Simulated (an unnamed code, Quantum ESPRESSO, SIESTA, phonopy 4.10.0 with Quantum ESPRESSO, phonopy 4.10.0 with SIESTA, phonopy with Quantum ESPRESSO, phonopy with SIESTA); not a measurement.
## AgI (Fm-3m): converging finite-displacement phonons

Wanted: convergence of finite-displacement phonons of AgI (Fm-3m).

Calculated with Quantum ESPRESSO 7.5; DFT LDA, plane waves, GBRV ultrasoft pseudopotentials (first level).

### Step 1. The structure

It takes space group Fm-3m (No. 225, cubic). Conventional cell: a = 6.169 Å, b = 6.169 Å, c = 6.169 Å, α = 90.00°, β = 90.00°, γ = 90.00°. Nearest to Ag lie 6 I at 3.08 Å. I has 6 Ag at 3.08 Å nearest. Farther neighbours and most contacts between anions are not listed.

As a file:

```cif
data_structure
_symmetry_space_group_name_H-M 'Fm-3m'
_symmetry_Int_Tables_number 225
_cell_length_a 6.1690
_cell_length_b 6.1690
_cell_length_c 6.1690
_cell_angle_alpha 90.000
_cell_angle_beta 90.000
_cell_angle_gamma 90.000
_cell_volume 234.77
loop_
_atom_site_label
_atom_site_type_symbol
_atom_site_symmetry_multiplicity
_atom_site_Wyckoff_symbol
_atom_site_fract_x
_atom_site_fract_y
_atom_site_fract_z
_atom_site_occupancy
Ag1 Ag 4 a 0.00000 0.00000 0.00000 1
I1 I 4 b 0.00000 0.50000 0.00000 1
```

### Step 2. A probe with smearing

A cheap run with smearing and empty bands tells whether the crystal has a gap, which sets the smearing width and the k meshes later on.

This step: DFT LDA, scalar-relativistic, plane waves, PAW; PAW set soft_1 (unnamed code).

File input.yaml:

```yaml
crystal:
  lattice:
    - [-3.0845, 0.0, 3.0845]
    - [0.0, 3.0845, 3.0845]
    - [-3.0845, 3.0845, 0.0]
  atoms:
    - { symbol: Ag, position: [0.0, 0.0, 0.0] }
    - { symbol: I, position: [0.5, 0.5, 0.5] }
kpoints:
  mp_grid: { grid: [6, 6, 6] }
hamiltonian:
  xc: lda
  pseudopotentials: { kind: paw, paw: { folder: soft_1 }, xc_functional: pbe }
scf:
  occupations: { method: gaussian, width: 0.1 }
output:
  forces: true
  stress: true
  eigenvalues: true
```

Launch:

```console
$ dft run input.yaml --threads 2 --pin off --max-ram 5120MiB --backend cpu --events-out ev --progress --plain --runs-dir out
```

Numbers of over 12 decimals in the logs are rounded to 6 here.

What it wrote:

```text
Engine: dft, aarch64-unknown-linux-gnu
Pseudopotentials: kind: paw
Pseudopotential: Ag, paw, valence charge 19, recommended cutoff 420 eV (normal), soft_1/Ag.paw
Pseudopotential: I, paw, valence charge 17, recommended cutoff 420 eV (normal), soft_1/I.paw
Functional definition: SPW92
  exchange = slater_x
  correlation = pw_c
Crystal: 2 atoms, lattice volume = 58.693 Å³
Basis set: ecut = 420 eV, 1139 PW (Γ)
Bands: 22, of which v1, the nominal top of the filled ones, is band 18 counted from 1 (17 counted from 0)
Symmetry: 48 space group operations
Space group: Fm-3m (ITA 225), of the structure as read, at distance tolerance 3.9e-5 Å
k-points: 16 of 216
Non-local potential: Ag, projectors of the file, l = 0: 3, l = 1: 2, l = 2: 2, l = 3: 1
Non-local potential: I, projectors of the file, l = 0: 2, l = 1: 2, l = 2: 2, l = 3: 1
[...]
E_ewald      = -4299.735297
  E_core_change = 1.505998  (= ΣΔE_core)
  E_smearing   = -0.000003  (= −TS)
  E_closure    = 0.000000  (closes the sum)
  Σ components = -14814.223033   (vs F -14814.223033, Δ=0.00e0)
--- Forces (eV/Å), atoms counted from 1 ---
  atom   1  Ag     0.00000000     0.00000000    -0.00000000
  atom   2  I     -0.00000000    -0.00000000     0.00000000
  max |Σ_I F_I| component: 2.50e-29 eV/Å
--- Stress (GPa, compression-positive) ---
       -5.179680       0.000000      -0.000000
       -0.000000      -5.179680      -0.000000
        0.000000      -0.000000      -5.179680
  P = ⅓ Tr σ = -5.1797 GPa (-51.797 kbar)
--- Band table (eV; the first three rows and the last of 16) ---
  k-point 0: bands = [... 14 lower, 5.4177, 7.2444, 7.2444, 7.2444, 9.2335, 16.7114, 16.7114, 16.7114]
  k-point 1: bands = [... 14 lower, 5.4631, 6.2477, 7.6175, 7.6175, 10.5737, 15.1113, 15.8660, 15.8660]
  k-point 2: bands = [... 14 lower, 5.5653, 5.9275, 8.2317, 8.2317, 11.7426, 14.1480, 14.4043, 14.4043]
  k-point 15: bands = [... 14 lower, 5.7586, 5.8721, 6.1324, 6.5560, 10.6279, 14.7075, 15.3702, 16.3393]
[key lines of the parts left out:]
SCF converged after 7 iterations
Free energy (F): -14814.223033 eV
Fermi energy:    8.789585 eV
```

Wall time 0.61 s (2 threads of Arm Neoverse V2, shared host); peak memory 0.29 GiB; 1.1 s of CPU time.

Numbers from this step:

* pressure: -5.180 GPa
* volume per atom: 29.35 Å³
* gap on the k-mesh: 0.5184 eV

A gap of 0.52 eV opens on this mesh, so the crystal is taken as an insulator; the start stands at -5.2 GPa.

### Step 3. The level's own cell, Quantum ESPRESSO LDA

A level has its own equilibrium cell, which is sought here; levels that aren't relaxed below take the first one's cell. Plane waves with GBRV ultrasoft potentials: the basis doesn't move with the atoms and converges with the cutoff.

This step: DFT LDA, plane waves, GBRV ultrasoft pseudopotentials (Quantum ESPRESSO 7.5).

File relax.py:

```python
import os
import numpy as np
from ase.io import read, write
from ase.calculators.espresso import Espresso, EspressoProfile
from ase.constraints import FixSymmetry
from ase.optimize import BFGS
from ase.filters import FrechetCellFilter

def calculator(label):
    return Espresso(profile=EspressoProfile(command='mpirun -n 2 pw.x -nk 2', pseudo_dir=os.path.abspath('pseudo')), directory=label,
                    pseudopotentials={'Ag': 'Ag.upf', 'I': 'I.upf'}, kpts=(8, 8, 8),
                    input_data=dict(ecutwfc=54.0, ecutrho=324.0, occupations='smearing', smearing='gaussian', degauss=0.002, conv_thr=1e-10,
                                    mixing_beta=0.7, electron_maxstep=200, tprnfor=True, tstress=True))

atoms = read('POSCAR')
atoms.set_constraint(FixSymmetry(atoms, symprec=1e-3))
atoms.calc = calculator('relax')
opt = BFGS(FrechetCellFilter(atoms), trajectory='relax.traj')
if not opt.run(fmax=0.002, steps=80):
    raise RuntimeError('relaxation not converged')
print('cell', atoms.cell.cellpar().round(4), 'volume per atom', round(atoms.get_volume() / len(atoms), 4))
```

File POSCAR:

```
Ag I 
 1.0000000000000000
    -3.0844999999999998    0.0000000000000000    3.0844999999999998
     0.0000000000000000    3.0844999999999998    3.0844999999999998
    -3.0844999999999998    3.0844999999999998    0.0000000000000000
 Ag  I  
   1   1
Direct
 -0.0000000000000000  0.0000000000000000 -0.0000000000000000
  0.5000000000000000  0.5000000000000000  0.5000000000000000
```

Launch:

```console
$ python relax.py
```

What it wrote:

```text
[clock times left out]
Step          Energy          fmax
BFGS:    0    -4903.637394        0.973804
BFGS:    1    -4903.674859        0.853182
BFGS:    2    -4903.764236        0.315461
BFGS:    3    -4903.775371        0.057691
BFGS:    4    -4903.775570        0.002520
BFGS:    5    -4903.775572        0.000047
cell [ 4.1701  4.1701  4.1701 60.     60.     60.    ] volume per atom 25.6388
```

The steps of the relaxation:

```csv
step,energy less that of the first step (eV),volume (Å³)
1,0.0000,58.69
2,-0.0375,57.48
3,-0.1268,49.59
4,-0.1380,51.61
5,-0.1382,51.29
6,-0.1382,51.28
```

```csv
"conventional cell, symmetrised",before,after,change
a (Å),6.169,5.897,-4.4 %
b (Å),6.169,5.897,-4.4 %
c (Å),6.169,5.897,-4.4 %
volume (Å³/atom),29.35,25.64,-12.6 %
```

Final coordinates:

```
CELL_PARAMETERS angstrom
-2.94871 0.00000 2.94871
0.00000 2.94871 2.94871
-2.94871 2.94871 0.00000
ATOMIC_POSITIONS crystal
Ag 0.00000 0.00000 0.00000
I 0.50000 0.50000 0.50000
```

Numbers from this step:

```
volume per atom : 25.64 Å³
```

The cutoff is raised for this step, since the stress converges more slowly than the forces and a low one would shrink the cell.

### Step 4. Forces on displaced atoms, Quantum ESPRESSO LDA (own cell)

At the zone centre all cells move alike, so single atoms of the unit cell are moved, by 0.02 Å along the few directions that symmetry leaves unlike. A plane-wave run of another program serves as the yardstick of the series.

File forces.py:

```python
import os
import numpy as np
from ase.io import read, write
from ase.calculators.espresso import Espresso, EspressoProfile
from glob import glob

def calculator(label):
    return Espresso(profile=EspressoProfile(command='mpirun -n 2 pw.x -nk 2', pseudo_dir=os.path.abspath('pseudo')), directory=label,
                    pseudopotentials={'Ag': 'Ag.upf', 'I': 'I.upf'}, kpts=(8, 8, 8),
                    input_data=dict(ecutwfc=40.0, ecutrho=240.0, occupations='smearing', smearing='gaussian', degauss=0.002, conv_thr=1e-10,
                                    mixing_beta=0.7, electron_maxstep=200, tprnfor=True, tstress=False))

forces = []
for name in sorted(glob('POSCAR-*')):
    atoms = read(name, format='vasp')
    atoms.calc = calculator(name.replace('POSCAR', 'disp'))
    forces.append(atoms.get_forces())
    print(name, 'energy', round(atoms.get_potential_energy(), 6), 'eV  largest force', round(float(abs(forces[-1]).max()), 5), 'eV/A', flush=True)
np.save('forces.npy', np.array(forces))
```

File POSCAR:

```
Ag I 
 1.0000000000000000
    -2.9487118999999993    0.0000000000000000    2.9487118999999993
     0.0000000000000000    2.9487118999999988    2.9487118999999993
    -2.9487118999999993    2.9487118999999993    0.0000000000000000
 Ag  I  
   1   1
Direct
 -0.0000000000000000  0.0000000000000000  0.0000000000000000
  0.4999999999999999  0.5000000000000001  0.5000000000000001
```

File displace.py:

```python
import phonopy
from phonopy.interface.calculator import read_crystal_structure, write_supercells_with_displacements

cell, info = read_crystal_structure('POSCAR', interface_mode='vasp')
ph = phonopy.Phonopy(cell, supercell_matrix=[1, 1, 1], primitive_matrix='P')
ph.generate_displacements(distance=0.02)
write_supercells_with_displacements('vasp', ph.supercell, ph.supercells_with_displacements)
ph.save('phonopy_disp.yaml')
print(len(ph.supercells_with_displacements), 'displaced supercells of', len(ph.supercell), 'atoms')
```

Launch:

```console
$ python displace.py
$ python forces.py
```

What it wrote:

```text
POSCAR-001 energy -4903.733466 eV  largest force 0.01727 eV/A
POSCAR-002 energy -4903.733515 eV  largest force 0.01731 eV/A
```

The largest force component is 0.017 eV/Å. The forces are taken at 40 Ry, well under the cutoff of the relaxation, so they carry a larger basis error.

### Step 5. Force constants by phonopy, Quantum ESPRESSO LDA (own cell)

Forces over shifts give the constants, symmetry fills in the rest, and the drift of the forces is removed so that the acoustic modes vanish at Γ.

File phonons.py:

```python
import numpy as np
import phonopy

ph = phonopy.load('phonopy_disp.yaml', produce_fc=False, is_nac=False)
f = np.load('forces.npy')
ph.forces = f - f.mean(axis=1, keepdims=True)
ph.produce_force_constants()
ph.symmetrize_force_constants()
ph.run_qpoints([[0, 0, 0]])
print('THz', np.round(ph.qpoints.frequencies[0], 3))
ph.set_irreps([0, 0, 0], degeneracy_tolerance=0.05)
ph.show_irreps()
```

Launch:

```console
$ python phonons.py
```

What it wrote:

```text
THz [-0.     0.     0.     2.264  2.264  2.264]

-------------------------------
  Irreducible representations
-------------------------------
q-point: [0. 0. 0.]
Point group: m-3m
Point group at q-point: m-3m

Original rotation matrices:

     1         2         3         4         5         6
 --------  --------  --------  --------  --------  --------
  1  0  0  -1  0  0   1  1  1  -1 -1 -1   0  1  0   0 -1  0
  0  1  0   0 -1  0   0  0 -1   0  0  1   1  0  0  -1  0  0
  0  0  1   0  0 -1  -1  0  0   1  0  0  -1 -1 -1   1  1  1

     7         8         9        10        11        12
 --------  --------  --------  --------  --------  --------
  0  0 -1   0  0  1   0  0  1   0  0 -1  -1  0  0   1  0  0
  1  1  1  -1 -1 -1  -1 -1 -1   1  1  1   0 -1  0   0  1  0
  0 -1  0   0  1  0   1  0  0  -1  0  0   1  1  1  -1 -1 -1

    13        14        15        16        17        18
 --------  --------  --------  --------  --------  --------
 -1 -1 -1   1  1  1   0 -1  0   0  1  0   0  0  1   0  0 -1
  0  0  1   0  0 -1  -1  0  0   1  0  0   0  1  0   0 -1  0
  0  1  0   0 -1  0   0  0 -1   0  0  1  -1 -1 -1   1  1  1

    19        20        21        22        23        24
 --------  --------  --------  --------  --------  --------
 -1  0  0   1  0  0  -1 -1 -1   1  1  1   0 -1  0   0  1  0
  0  0 -1   0  0  1   1  0  0  -1  0  0   1  1  1  -1 -1 -1
  0 -1  0   0  1  0   0  0  1   0  0 -1  -1  0  0   1  0  0

    25        26        27        28        29        30
 --------  --------  --------  --------  --------  --------
  1  0  0  -1  0  0   1  1  1  -1 -1 -1   0  1  0   0 -1  0
 -1 -1 -1   1  1  1   0 -1  0   0  1  0   0  0  1   0  0 -1
  0  1  0   0 -1  0   0  0 -1   0  0  1   1  0  0  -1  0  0

    31        32        33        34        35        36
 --------  --------  --------  --------  --------  --------
  0  0 -1   0  0  1  -1 -1 -1   1  1  1   0 -1  0   0  1  0
[...]
37        38        39        40        41        42
 --------  --------  --------  --------  --------  --------
[...]
43        44        45        46        47        48
 --------  --------  --------  --------  --------  --------
[...]
Transformation matrix:

-0.500  0.000 -0.500
 0.000  0.500  0.500
 0.500  0.500  0.000

Rotation matrices after transformation matrix:

     E         i        C4        S4       C4^2       sgh
 --------  --------  --------  --------  --------  --------
[...]
C4        S4       C4^2       sgh       C2        sgd
 --------  --------  --------  --------  --------  --------
[...]
C4^2       sgh       C2        sgd       C3        S6
 --------  --------  --------  --------  --------  --------
[...]
C2        sgd       C3        S6        C4        S4
 --------  --------  --------  --------  --------  --------
[...]
C3        S6        C2        sgd       C3        S6
 --------  --------  --------  --------  --------  --------
[...]
C4        S4        C3        S6        C4        S4
 --------  --------  --------  --------  --------  --------
[...]
0  1  0   0 -1  0   0  0  1   0  0 -1   0  0  1   0  0 -1
  1  0  0  -1  0  0   1  0  0  -1  0  0   0 -1  0   0  1  0

    C3        S6        C2        sgd       C3        S6
 --------  --------  --------  --------  --------  --------
  0 -1  0   0  1  0  -1  0  0   1  0  0   0 -1  0   0  1  0
  0  0  1   0  0 -1   0  0  1   0  0 -1   0  0 -1   0  0  1
 -1  0  0   1  0  0   0  1  0   0 -1  0   1  0  0  -1  0  0

    C2        sgd       C3        S6        C4        S4
 --------  --------  --------  --------  --------  --------
 -1  0  0   1  0  0   0  1  0   0 -1  0   1  0  0  -1  0  0
  0  0 -1   0  0  1   0  0 -1   0  0  1   0  0 -1   0  0  1
  0 -1  0   0  1  0  -1  0  0   1  0  0   0  1  0   0 -1  0

Character table:

  1 (  -0.000): T1u
    ( 3,   0.0) ( 3, 180.0) ( 1,   0.0) ( 1, 180.0) ( 1, 180.0) ( 1,   0.0)
    ( 1,   0.0) ( 1, 180.0) ( 1, 180.0) ( 1,   0.0) ( 1, 180.0) ( 1,   0.0)
    ( 1, 180.0) ( 1,   0.0) ( 1, 180.0) ( 1,   0.0) ( 0,   0.0) ( 0,   0.0)
    ( 1, 180.0) ( 1,   0.0) ( 0,   0.0) ( 0,   0.0) ( 1,   0.0) ( 1, 180.0)
    ( 0,   0.0) ( 0,   0.0) ( 1, 180.0) ( 1,   0.0) ( 0,   0.0) ( 0,   0.0)
    ( 1,   0.0) ( 1, 180.0) ( 0,   0.0) ( 0,   0.0) ( 1,   0.0) ( 1, 180.0)
    ( 0,   0.0) ( 0,   0.0) ( 1, 180.0) ( 1,   0.0) ( 0,   0.0) ( 0,   0.0)
    ( 1, 180.0) ( 1,   0.0) ( 0,   0.0) ( 0,   0.0) ( 1,   0.0) ( 1, 180.0)

  4 (   2.264): T1u
    ( 3,   0.0) ( 3, 180.0) ( 1,   0.0) ( 1, 180.0) ( 1, 180.0) ( 1,   0.0)
    ( 1,   0.0) ( 1, 180.0) ( 1, 180.0) ( 1,   0.0) ( 1, 180.0) ( 1,   0.0)
    ( 1, 180.0) ( 1,   0.0) ( 1, 180.0) ( 1,   0.0) ( 0,   0.0) ( 0,   0.0)
    ( 1, 180.0) ( 1,   0.0) ( 0,   0.0) ( 0,   0.0) ( 1,   0.0) ( 1, 180.0)
    ( 0,   0.0) ( 0,   0.0) ( 1, 180.0) ( 1,   0.0) ( 0,   0.0) ( 0,   0.0)
    ( 1,   0.0) ( 1, 180.0) ( 0,   0.0) ( 0,   0.0) ( 1,   0.0) ( 1, 180.0)
    ( 0,   0.0) ( 0,   0.0) ( 1, 180.0) ( 1,   0.0) ( 0,   0.0) ( 0,   0.0)
    ( 1, 180.0) ( 1,   0.0) ( 0,   0.0) ( 0,   0.0) ( 1,   0.0) ( 1, 180.0)
```

Worked out from the results:

```
highest optical zone-centre mode (no LO-TO term) : 75.51 cm⁻¹
lowest optical zone-centre mode                  : 75.51 cm⁻¹
```

No LO-TO term; unit eigenvectors of the mass-weighted matrix. Modes at Γ, with each element's share of the kinetic energy:

```
mode  frequency (cm⁻¹)  symmetry  Ag %  I %
   1               0.0       T1u    46   54
   2               0.0       T1u    46   54
   3               0.0       T1u    46   54
   4              75.5       T1u    54   46
   5              75.5       T1u    54   46
   6              75.5       T1u    54   46
```

Displacements in mode 4 (75.5 cm⁻¹), the largest set to 1:
```
Ag1  0.00  0.00  1.00
I2   0.00  0.00 -0.85
```

The lowest optical mode at Γ lies at 76 cm⁻¹.

### Step 6. Displaced cells, basis TZP

Each added shell lets the density follow the moving atom better, at a higher cost. Strictly confined atomic orbitals (TZP) keep the basis small; forces then carry an error of the basis and a ripple from the real-space grid.

This step: DFT LDA, numerical atomic orbitals (TZP), PseudoDojo norm-conserving pseudopotentials converted to PSML (SIESTA 5.4.2).

File forces.py:

```python
import os
import numpy as np
from ase.io import read, write
from ase.units import Rydberg
from ase.calculators.siesta import Siesta
from ase.calculators.siesta.parameters import Species
from glob import glob

def calculator(label):
    return Siesta(label='siesta', directory=label, command='mpirun -n 2 siesta < PREFIX.fdf > PREFIX.out', xc='PW92', basis_set='TZP',
                  energy_shift=0.005 * Rydberg, mesh_cutoff=800 * Rydberg, spin='non-polarized', pseudo_path=os.path.abspath('pseudo'), symlink_pseudos=True,
                  species=[Species(symbol=e, basis_set='TZP', pseudopotential=e + '.psml') for e in ['Ag', 'I']],
                  fdf_arguments={'kgrid.MonkhorstPack': ['10 0 0 0.0', '0 10 0 0.0', '0 0 10 0.0'], 'SCF.DM.Tolerance': 1e-6, 'MaxSCFIterations': 200, 'SCF.MustConverge': True,
                                 'ElectronicTemperature': '0.01 eV', 'SCF.Mixer.Weight': 0.2, 'SCF.Mixer.History': 8, 'Diag.ParallelOverK': True,
                                 'Grid.CellSampling': ['0.5 0.5 0.0', '0.5 0.0 0.5', '0.0 0.5 0.5']})

forces = []
for name in sorted(glob('POSCAR-*')):
    atoms = read(name, format='vasp')
    atoms.calc = calculator(name.replace('POSCAR', 'disp'))
    forces.append(atoms.get_forces())
    print(name, 'energy', round(atoms.get_potential_energy(), 6), 'eV  largest force', round(float(abs(forces[-1]).max()), 5), 'eV/A', flush=True)
np.save('forces.npy', np.array(forces))
```

POSCAR is that of step 4.

displace.py is that of step 4.

Launch:

```console
$ python displace.py
$ python forces.py
```

What it wrote:

```text
POSCAR-001 energy -4570.904008 eV  largest force 0.0236 eV/A
POSCAR-002 energy -4570.904003 eV  largest force 0.02357 eV/A
```

The largest force component is 0.024 eV/Å.

### Step 7. Force constants by phonopy, basis TZP

phonons.py is that of step 5.

Launch:

```console
$ python phonons.py
```

What it wrote:

```text
THz [-0.    0.    0.    2.64  2.64  2.64]

-------------------------------
  Irreducible representations
-------------------------------
q-point: [0. 0. 0.]
Point group: m-3m
Point group at q-point: m-3m

Original rotation matrices:

     1         2         3         4         5         6
 --------  --------  --------  --------  --------  --------
  1  0  0  -1  0  0   1  1  1  -1 -1 -1   0  1  0   0 -1  0
  0  1  0   0 -1  0   0  0 -1   0  0  1   1  0  0  -1  0  0
  0  0  1   0  0 -1  -1  0  0   1  0  0  -1 -1 -1   1  1  1

     7         8         9        10        11        12
 --------  --------  --------  --------  --------  --------
[...]
13        14        15        16        17        18
 --------  --------  --------  --------  --------  --------
[...]
37        38        39        40        41        42
[...]
43        44        45        46        47        48
[...]
Transformation matrix:

-0.500  0.000 -0.500
 0.000  0.500  0.500
 0.500  0.500  0.000

Rotation matrices after transformation matrix:

[...]
C4        S4       C4^2       sgh       C2        sgd
[...]
C4^2       sgh       C2        sgd       C3        S6
[...]
C2        sgd       C3        S6        C4        S4
[...]
C3        S6        C2        sgd       C3        S6
[...]
C4        S4        C3        S6        C4        S4
[...]
C3        S6        C2        sgd       C3        S6
 --------  --------  --------  --------  --------  --------
[...]
C2        sgd       C3        S6        C4        S4
 --------  --------  --------  --------  --------  --------
[...]
0  0 -1   0  0  1   0  0 -1   0  0  1   0  0 -1   0  0  1
  0 -1  0   0  1  0  -1  0  0   1  0  0   0  1  0   0 -1  0

Character table:

  1 (  -0.000): T1u
    ( 3,   0.0) ( 3, 180.0) ( 1,   0.0) ( 1, 180.0) ( 1, 180.0) ( 1,   0.0)
    ( 1,   0.0) ( 1, 180.0) ( 1, 180.0) ( 1,   0.0) ( 1, 180.0) ( 1,   0.0)
    ( 1, 180.0) ( 1,   0.0) ( 1, 180.0) ( 1,   0.0) ( 0,   0.0) ( 0,   0.0)
[...]
4 (   2.640): T1u
[...]
( 0,   0.0) ( 0,   0.0) ( 1, 180.0) ( 1,   0.0) ( 0,   0.0) ( 0,   0.0)
    ( 1, 180.0) ( 1,   0.0) ( 0,   0.0) ( 0,   0.0) ( 1,   0.0) ( 1, 180.0)
```

The highest optical mode goes from 76 cm⁻¹ in the first run to 88 cm⁻¹ in the same cell.

### Step 8. The two compared: Quantum ESPRESSO LDA GBRV ultrasoft 40 (own cell) and SIESTA LDA TZP

Both runs label their modes, so like is set beside like.

Worked out from the results:

```yaml
root_mean_square_difference: 12.56 cm⁻¹
largest_difference: 12.56 cm⁻¹
```

Optical modes, paired by symmetry label. Frequencies side by side, by row:

| q (reciprocal lattice) | mode | Quantum ESPRESSO LDA GBRV ultrasoft 40 (own cell) (cm⁻¹) | SIESTA LDA TZP (cm⁻¹) |
| --- | --- | --- | --- |
| 0 0 0 | 4 | 75.51 | 88.07 |
| 0 0 0 | 5 | 75.51 | 88.07 |
| 0 0 0 | 6 | 75.51 | 88.07 |

The largest difference on the solved modes is 12.6 cm⁻¹, 17 % of the first level's highest frequency, on a mode that goes from 76 to 88 cm⁻¹.

[end of part 1 of 3]

[Host names and launcher messages were left out of these logs when they were recorded.]

[Logs are printed without paths, hosts, clocks, repeated set-up lines and the standing remarks that a program may print on its own settings, such as how far it seeks lower states.]

[Hosts, paths, dates, database ids (printed as entryN), source tags and the programs' standing remarks are cut or masked in the printed files.]
